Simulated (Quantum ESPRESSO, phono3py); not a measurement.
# MgO (Fm-3m): thermal conductivity from displaced supercells, part 8 of 11

Aim: the lattice thermal conductivity of MgO, from forces on displaced supercells.

Experimental results on record:
- thermal conductivity 60 W/m/K near room temperature (given in “Combining the AFLOW GIBBS and Elastic Libraries to efficiently and robustly screen thermo-mechanical properties of solids”, 2017, arXiv:1611.05714)
- thermal conductivity 60 W/m/K near room temperature (given in “Predicting the lattice thermal conductivity of solids by solving the Boltzmann transport equation: AFLOW - AAPL an automated, accurate and efficient framework”, 2017, arXiv:1611.05481)

Quantum ESPRESSO 7.5 and phono3py 4.10.0; DFT LDA, scalar-relativistic, plane waves, GBRV ultrasoft pseudopotentials (the session's first sound run).

So far, κ at 300 K (W/m/K): step 11 (relaxation-time solution, third order supercell 3×3×3, pair …) 61.1; step 12 (isotopes none) 72.8; step 13 (q-mesh of the transport sums 5×5×5) 69.9; step 14 (q-mesh of the transport sums 9×9×9) 59.

The database entry behind the starting cell differs from later determinations by our own check (about 0.1 % long), so it need not match the best structure at ambient conditions.

## (15) Another q-mesh, third order supercell 3×3×3, pair cutoff 3.754 Å (run 3)

Level of this step: DFT LDA, scalar-relativistic, plane waves, GBRV ultrasoft pseudopotentials; phono3py on Quantum ESPRESSO's forces (phono3py).

The q-mesh of the transport sums changes, with the same scattering terms.

Input file phono3py.yaml:

```yaml
phono3py:
  version: "4.10.0"
  frequency_unit_conversion_factor: 15.633302
  symmetry_tolerance: 1.00000e-05

physical_unit:
  atomic_mass: "AMU"
  length: "angstrom"
  force: "eV/angstrom"

space_group:
  type: "Fm-3m"
  number: 225
  Hall_symbol: "-F 4 2 3"

primitive_matrix:
- [  1.000000000000000,  0.000000000000000,  0.000000000000000 ]
- [  0.000000000000000,  1.000000000000000,  0.000000000000000 ]
- [  0.000000000000000,  0.000000000000000,  1.000000000000000 ]

supercell_matrix:
- [   3,   0,   0 ]
- [   0,   3,   0 ]
- [   0,   0,   3 ]

# [primitive_cell block left out]
unit_cell:
  lattice:
  - [     0.000000000000000,     2.081000000000000,     2.081000000000000 ] # a
  - [     2.081000000000000,     0.000000000000000,     2.081000000000000 ] # b
  - [     2.081000000000000,     2.081000000000000,     0.000000000000000 ] # c
  points:
  - symbol: Mg # 1
    coordinates: [  0.000000000000000,  0.000000000000000,  0.000000000000000 ]
    mass: 24.305000
    reduced_to: 1
  - symbol: O # 2
    coordinates: [  0.500000000000000,  0.500000000000000,  0.500000000000000 ]
    mass: 15.999400
    reduced_to: 2

# [supercell block left out]
phonon_supercell_matrix:
- [   3,   0,   0 ]
- [   0,   3,   0 ]
- [   0,   0,   3 ]

# [phonon_primitive_cell block left out]
# [phonon_supercell block left out]
nac:
  born_effective_charge:
  - # 1 (Mg)
    - [  1.971350000000000,  0.000000000000000,  0.000000000000000 ]
    - [  0.000000000000000,  1.971350000000000,  0.000000000000000 ]
    - [  0.000000000000000,  0.000000000000000,  1.971350000000000 ]
  - # 2 (O)
    - [ -1.971350000000000,  0.000000000000000,  0.000000000000000 ]
    - [  0.000000000000000, -1.971350000000000,  0.000000000000000 ]
    - [  0.000000000000000,  0.000000000000000, -1.971350000000000 ]
  dielectric_constant:
    - [  3.187400000000000,  0.000000000000000,  0.000000000000000 ]
    - [  0.000000000000000,  3.187400000000000,  0.000000000000000 ]
    - [  0.000000000000000,  0.000000000000000,  3.187400000000000 ]
  unit_conversion_factor: 14.399652
```

Started as:

```sh
$ phono3py phono3py.yaml --mesh 13 13 13 --br --isotope --ts 100 300 600
```

The program printed:

```text
[banner, memory and clock lines left out]
Rust backend (phonors) using rayon (8 threads).
Running in phono3py.load mode.
Spglib version 2.8.0
----------------------------- General settings -----------------------------
Run mode: conductivity-RTA
HDF5 data compression filter: gzip
Crystal structure was read from "phono3py.yaml".
Supercell (dim): [3 3 3]
Phonon supercell (dim-fc2): [3 3 3]
Primitive matrix:
  [1. 0. 0.]
  [0. 1. 0.]
  [0. 0. 1.]
Spacegroup: Fm-3m (225)
Use -v option to watch primitive cell, unit cell, and supercell structures.
[...]
15.058   (   0.000   20.038    4.890)   20.626
  15.551   (  -0.000  -20.229   -6.588)   21.275
=================== End of collection of collisions ===================
----------- Thermal conductivity (W/m-k) with tetrahedron method -----------
#  T(K)        xx         yy         zz         yz         xz         xy
  100.0     232.705    232.705    232.705      0.000     -0.000     -0.000
  300.0      59.330     59.330     59.330      0.000     -0.000     -0.000
  600.0      32.011     32.011     32.011      0.000     -0.000     -0.000

Thermal conductivity related properties were written into
"kappa-m131313.hdf5".
Summary of calculation was written in "phono3py.yaml".
```

Wall time 6 s (8 threads of Arm Neoverse N1, shared host); 34 s of CPU time.

κ at 300 K goes from 61.1 in the base run to 59.3 W/(m K).

## (16) Another q-mesh, third order supercell 3×3×3, pair cutoff 3.754 Å (run 4)

The q-mesh of the transport sums changes, with the same scattering terms.

phono3py.yaml is that of step 15.

Started as:

```sh
$ phono3py phono3py.yaml --mesh 17 17 17 --br --isotope --ts 100 300 600
```

The program printed:

```text
[banner, memory and clock lines left out]
Rust backend (phonors) using rayon (8 threads).
Running in phono3py.load mode.
Spglib version 2.8.0
----------------------------- General settings -----------------------------
Run mode: conductivity-RTA
HDF5 data compression filter: gzip
Crystal structure was read from "phono3py.yaml".
Supercell (dim): [3 3 3]
Phonon supercell (dim-fc2): [3 3 3]
Primitive matrix:
  [1. 0. 0.]
  [0. 1. 0.]
  [0. 0. 1.]
Spacegroup: Fm-3m (225)
Use -v option to watch primitive cell, unit cell, and supercell structures.
[...]
15.121   (   0.000   20.293    3.804)   20.647
  15.480   (  -0.000  -20.547   -5.295)   21.218
=================== End of collection of collisions ===================
----------- Thermal conductivity (W/m-k) with tetrahedron method -----------
#  T(K)        xx         yy         zz         yz         xz         xy
  100.0     258.580    258.580    258.580      0.000     -0.000     -0.000
  300.0      61.168     61.168     61.168      0.000     -0.000     -0.000
  600.0      32.621     32.621     32.621      0.000     -0.000     -0.000

Thermal conductivity related properties were written into
"kappa-m171717.hdf5".
Summary of calculation was written in "phono3py.yaml".
```

The job ended after 22 s (8 threads; 2.6 min of CPU time).

W/m/K. Kappa, by row:

```
T (K)     xx     yy     zz  yz  xz  xy
  100  258.6  258.6  258.6   0   0   0
  300  61.17  61.17  61.17   0   0   0
  600  32.62  32.62  32.62   0   0   0
```

κ at 300 K goes from 61.1 in the base run to 61.2 W/(m K).

## (17) Another q-mesh, third order supercell 3×3×3, pair cutoff 3.754 Å (run 5)

The q-mesh of the transport sums changes, with the same scattering terms.

phono3py.yaml is that of step 16.

Started as:

```sh
$ phono3py phono3py.yaml --mesh 23 23 23 --br --isotope --ts 100 300 600
```

The program printed:

```text
[banner, memory and clock lines left out]
Rust backend (phonors) using rayon (8 threads).
Running in phono3py.load mode.
Spglib version 2.8.0
----------------------------- General settings -----------------------------
Run mode: conductivity-RTA
HDF5 data compression filter: gzip
Crystal structure was read from "phono3py.yaml".
Supercell (dim): [3 3 3]
Phonon supercell (dim-fc2): [3 3 3]
Primitive matrix:
  [1. 0. 0.]
  [0. 1. 0.]
  [0. 0. 1.]
Spacegroup: Fm-3m (225)
Use -v option to watch primitive cell, unit cell, and supercell structures.
[...]
15.211   (  -4.792   20.147    0.000)   20.709
  15.388   (   2.945  -21.067   -0.000)   21.272
=================== End of collection of collisions ===================
----------- Thermal conductivity (W/m-k) with tetrahedron method -----------
#  T(K)        xx         yy         zz         yz         xz         xy
  100.0     272.175    272.175    272.175      0.000     -0.000     -0.000
  300.0      61.391     61.391     61.391      0.000     -0.000     -0.000
  600.0      32.642     32.642     32.642      0.000     -0.000     -0.000

Thermal conductivity related properties were written into
"kappa-m232323.hdf5".
Summary of calculation was written in "phono3py.yaml".
```

The job ended after 2.1 min (8 threads; 15 min of CPU time).

W/m/K. Kappa, by row:

```
T (K)     xx     yy     zz  yz  xz  xy
  100  272.2  272.2  272.2   0   0   0
  300  61.39  61.39  61.39   0   0   0
  600  32.64  32.64  32.64   0   0   0
```

κ at 300 K goes from 61.1 in the base run to 61.4 W/(m K).

## (18) Another q-mesh, third order supercell 3×3×3, pair cutoff 3.754 Å (run 6)

The q-mesh of the transport sums changes, with the same scattering terms.

phono3py.yaml is that of step 17.

Started as:

```sh
$ phono3py phono3py.yaml --mesh 29 29 29 --br --isotope --ts 100 300 600
```

The program printed:

```text
[banner, memory and clock lines left out]
Rust backend (phonors) using rayon (8 threads).
Running in phono3py.load mode.
Spglib version 2.8.0
----------------------------- General settings -----------------------------
Run mode: conductivity-RTA
HDF5 data compression filter: gzip
Crystal structure was read from "phono3py.yaml".
Supercell (dim): [3 3 3]
Phonon supercell (dim-fc2): [3 3 3]
Primitive matrix:
  [1. 0. 0.]
  [0. 1. 0.]
  [0. 0. 1.]
Spacegroup: Fm-3m (225)
Use -v option to watch primitive cell, unit cell, and supercell structures.
[...]
15.198   (   0.000   20.579    2.272)   20.704
  15.394   (  -0.000  -20.839   -3.330)   21.104
=================== End of collection of collisions ===================
----------- Thermal conductivity (W/m-k) with tetrahedron method -----------
#  T(K)        xx         yy         zz         yz         xz         xy
  100.0     273.559    273.559    273.559      0.000     -0.000     -0.000
  300.0      61.190     61.190     61.190      0.000     -0.000     -0.000
  600.0      32.550     32.550     32.550      0.000     -0.000     -0.000

Thermal conductivity related properties were written into
"kappa-m292929.hdf5".
Summary of calculation was written in "phono3py.yaml".
```

The job ended after 8 min (8 threads; 60 min of CPU time).

κ at 300 K goes from 61.1 in the base run to 61.2 W/(m K).

## (19) Mesh convergence

This step: DFT LDA, scalar-relativistic, plane waves, GBRV ultrasoft pseudopotentials (phono3py 4.10.0).

Series, by row:

```
mesh points along each axis  kappa at 100 K (W/m/K)  kappa at 300 K (W/m/K)  kappa at 600 K (W/m/K)  seconds
                          5                   113.7                   69.89                   40.77     1.31
                          9                   202.9                      59                   32.47     1.94
                         13                   232.7                   59.33                   32.01     6.02
                         17                   258.6                   61.17                   32.62    22.38
                         23                   272.2                   61.39                   32.64    123.6
                         29                   273.6                   61.19                   32.55    478.6
```

## (20) Boundary scattering, third order supercell 3×3×3, pair cutoff 3.754 Å

A boundary term v/L is added to each rate, a simple model of grains or a thin sample.

This step: DFT LDA, scalar-relativistic, plane waves, GBRV ultrasoft pseudopotentials; phono3py on Quantum ESPRESSO's forces (phono3py 4.10.0).

phono3py.yaml is that of step 18.

Started as:

```sh
$ phono3py phono3py.yaml --mesh 25 25 25 --br --isotope --boundary-mfp 1 --ts 100 150 200 300 400 500 600 800
```

The program printed:

```text
[banner, memory and clock lines left out]
Rust backend (phonors) using rayon (8 threads).
Running in phono3py.load mode.
Spglib version 2.8.0
----------------------------- General settings -----------------------------
Run mode: conductivity-RTA
HDF5 data compression filter: gzip
Crystal structure was read from "phono3py.yaml".
Supercell (dim): [3 3 3]
Phonon supercell (dim-fc2): [3 3 3]
Primitive matrix:
  [1. 0. 0.]
  [0. 1. 0.]
  [0. 0. 1.]
Spacegroup: Fm-3m (225)
Use -v option to watch primitive cell, unit cell, and supercell structures.
NAC parameters were read from "phono3py.yaml".
fc3 was read from "fc3.hdf5".
fc2 was read from "fc2.hdf5".
----------------------------- Force constants ------------------------------
Max drift of fc3: 0.00000000 (zzz) 0.00000000 (zzz) 0.00000000 (zzz)
Max drift of fc2: 0.00000000 (xx) -0.00000000 (xx)
--------------------------- Calculation settings ---------------------------
Non-analytical term correction (NAC): True
NAC unit conversion factor:  14.39965
BZ integration: Tetrahedron-method
Temperature:  100.0  150.0  200.0  300.0  400.0 ... 800.0
Cutoff frequency: 0.01
Mesh sampling: [ 25 25 25 ]
Generating grid system ... [ 25 25 25 ]
fc3-r2q-transformation over three atoms: True
--------------------------- Phonon calculations ----------------------------
  PRB 50, 13035(R) (1994), PRB 55, 10355 (1997)
  G-cutoff distance: 1.58, Number of G-points: 307, Lambda: 0.29
Running harmonic phonon calculations...
-------------------- Lattice thermal conductivity (RTA) --------------------
Running heat capacity calculations...
Running velocity calculations...
Running isotope scattering calculations with tetrahedron method...
======================= Grid point 0 (1/455) =======================
q-point: ( 0.00  0.00  0.00)
Boundary mean free path (micrometer): 1.00000
Mass variance parameters: 7.40e-04 3.36e-05
Number of triplets: 455
Frequency     group velocity (x, y, z)     |gv|
  -0.000   (   0.000    0.000    0.000)    0.000
  -0.000   (   0.000    0.000    0.000)    0.000
   0.000   (   0.000    0.000    0.000)    0.000
  12.276   (   0.000    0.000    0.000)    0.000
  12.276   (   0.000    0.000    0.000)    0.000
  12.276   (   0.000    0.000    0.000)    0.000
======================= Grid point 1 (2/455) =======================
q-point: ( 0.04  0.00  0.00)
Boundary mean free path (micrometer): 1.00000
Mass variance parameters: 7.40e-04 3.36e-05
Number of triplets: 1469
Frequency     group velocity (x, y, z)     |gv|
   0.916   ( -31.732   31.732   31.732)   54.961
   0.916   ( -31.732   31.732   31.732)   54.961
   1.656   ( -57.285   57.285   57.285)   99.220
  12.265   (   0.768   -0.768   -0.768)    1.330
  12.265   (   0.768   -0.768   -0.768)    1.330
  21.437   (   1.988   -1.988   -1.988)    3.443
[452 grid points left out]
======================= Grid point 4107 (455/455) =======================
q-point: ( 0.72  0.48  0.24)
Boundary mean free path (micrometer): 1.00000
Mass variance parameters: 7.40e-04 3.36e-05
Number of triplets: 4069
Frequency     group velocity (x, y, z)     |gv|
  10.447   (  -0.000    0.882   17.671)   17.693
  11.200   (   0.000   24.054    1.295)   24.088
  11.527   (   0.000  -18.394  -19.108)   26.522
  13.309   (   0.000   -1.961    5.540)    5.877
  15.181   (   0.000   20.520    2.625)   20.687
  15.413   (  -0.000  -20.790   -3.802)   21.134
=================== End of collection of collisions ===================
----------- Thermal conductivity (W/m-k) with tetrahedron method -----------
#  T(K)        xx         yy         zz         yz         xz         xy
  100.0     115.663    115.663    115.663      0.000     -0.000     -0.000
  150.0      89.630     89.630     89.630      0.000     -0.000     -0.000
  200.0      72.899     72.899     72.899      0.000     -0.000     -0.000
  300.0      53.876     53.876     53.876      0.000     -0.000     -0.000
  400.0      42.909     42.909     42.909      0.000     -0.000     -0.000
  500.0      35.676     35.676     35.676      0.000     -0.000     -0.000
  600.0      30.537     30.537     30.537      0.000     -0.000     -0.000
  800.0      23.715     23.715     23.715      0.000     -0.000     -0.000

Thermal conductivity related properties were written into
"kappa-m252525.hdf5".
Summary of calculation was written in "phono3py.yaml".
```

The job ended after 3.3 min (8 threads).

This step gave:

```
κ at 300 K            : 53.88 W/m/K
κ xx, yy, zz at 300 K : 53.88, 53.88, 53.88 W/m/K
```

W/m/K. Kappa, by row:

```
T (K)     xx     yy     zz  yz  xz  xy
  100  115.7  115.7  115.7   0   0   0
  150  89.63  89.63  89.63   0   0   0
  200   72.9   72.9   72.9   0   0   0
  300  53.88  53.88  53.88   0   0   0
  400  42.91  42.91  42.91   0   0   0
  500  35.68  35.68  35.68   0   0   0
  600  30.54  30.54  30.54   0   0   0
  800  23.71  23.71  23.71   0   0   0
```

κ at 300 K goes from 61.1 in the base run to 53.9 W/(m K).

## (21) Boundary scattering, third order supercell 3×3×3, pair cutoff 3.754 Å (run 2)

A boundary term v/L is added to each rate, a simple model of grains or a thin sample.

phono3py.yaml is that of step 20.

Started as:

```sh
$ phono3py phono3py.yaml --mesh 25 25 25 --br --isotope --boundary-mfp 10 --ts 100 150 200 300 400 500 600 800
```

The program printed:

```text
[banner, memory and clock lines left out]
Rust backend (phonors) using rayon (8 threads).
Running in phono3py.load mode.
Spglib version 2.8.0
----------------------------- General settings -----------------------------
Run mode: conductivity-RTA
HDF5 data compression filter: gzip
Crystal structure was read from "phono3py.yaml".
Supercell (dim): [3 3 3]
Phonon supercell (dim-fc2): [3 3 3]
Primitive matrix:
  [1. 0. 0.]
  [0. 1. 0.]
  [0. 0. 1.]
Spacegroup: Fm-3m (225)
Use -v option to watch primitive cell, unit cell, and supercell structures.
[...]
----------- Thermal conductivity (W/m-k) with tetrahedron method -----------
#  T(K)        xx         yy         zz         yz         xz         xy
  100.0     202.763    202.763    202.763      0.000     -0.000     -0.000
  150.0     117.456    117.456    117.456      0.000     -0.000     -0.000
  200.0      86.593     86.593     86.593      0.000     -0.000     -0.000
[...]
600.0      32.164     32.164     32.164      0.000     -0.000     -0.000
  800.0      24.695     24.695     24.695      0.000     -0.000     -0.000

Thermal conductivity related properties were written into
"kappa-m252525.hdf5".
Summary of calculation was written in "phono3py.yaml".
```

It took 3.3 min on 8 threads.

This step gave:

- κ at 300 K: 59.68 W/m/K
- κ xx, yy, zz at 300 K: 59.68, 59.68, 59.68 W/m/K

κ at 300 K goes from 61.1 in the base run to 59.7 W/(m K).

(Part 8 of 11 ends here.)

[Logs are printed without paths, hosts, clocks, repeated set-up lines and the standing remarks that a program may print on its own settings, such as how far it seeks lower states.]

[Hosts, paths, dates, database ids (printed as entryN), source tags and the programs' standing remarks are cut or masked in the printed files.]

[A step with changed settings may run another functional than the one named; its input shows which.]

[Of the runs on displaced cells, only some may be shown.]
